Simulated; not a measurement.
```json
{"subject": "KI (Fm-3m): phonons and vibrational spectra", "lattice_ang": [[-0.0, 3.4087, 3.4087], [3.4087, 0.0, 3.4087], [3.4087, 3.4087, 0.0]], "atoms": [["K", 0.0, 1.0, 1.0], ["I", 0.5, 0.5, 0.5]], "method": "DFT LDA, scalar-relativistic, plane waves, PAW", "program": "unnamed code", "settings_of_one_run": "cutoff 420 eV, 8×8×8 k-mesh, 4×4×4 q-mesh, fixed occupations", "cost": "6 runs, 3.3 min in all on 4 threads of Arm Neoverse V2, shared host (the runs of this entry)", "notes": "Spin-orbit coupling is left out, which can matter for the heavy elements here. With the macroscopic field of the longitudinal modes the top of the zone-centre spectrum lies at 146 cm⁻¹, against 115 cm⁻¹ without it. These are harmonic frequencies at zero temperature: anharmonic shifts, linewidths and thermal expansion are left out.", "results": {"space_group_after_relaxation_within_0p01_a": "Fm-3m", "volume_per_atom": "39.6 Å³", "gap_on_the_k_mesh": "3.87 eV", "highest_optical_mode_at_the_zone_centre_no_lo_to_term": "115 cm⁻¹", "top_of_the_zone_centre_spectrum_with_the_field": "146 cm⁻¹", "lowest_optical_zone_centre_mode": "115 cm⁻¹", "mean_high_frequency_dielectric_constant": "3.12", "mean_static_dielectric_constant": "5.05", "largest_born_charge_third_of_the_trace": "1.11 e", "lowest_mode_on_the_q_mesh_acoustic_modes_at_gamma_apart": "20.9 cm⁻¹", "highest_frequency_on_the_path_or_at_a_solved_wavevector": "146 cm⁻¹", "zero_point_energy_per_atom": "15.4 meV", "heat_capacity_at_300_k": "24.6 J/(mol atoms K)", "vibrational_entropy_at_300_k": "51.2 J/(mol atoms K)", "debye_temperature_second_moment": "169 K", "imaginary_modes_on_the_4x4x4_q_mesh": "none"}}
```

[Logs are printed without paths, hosts, clocks, repeated set-up lines and the standing remarks that a program may print on its own settings, such as how far it seeks lower states.]

[Hosts, paths, dates, database ids (printed as entryN), source tags and the programs' standing remarks are cut or masked in the printed files.]
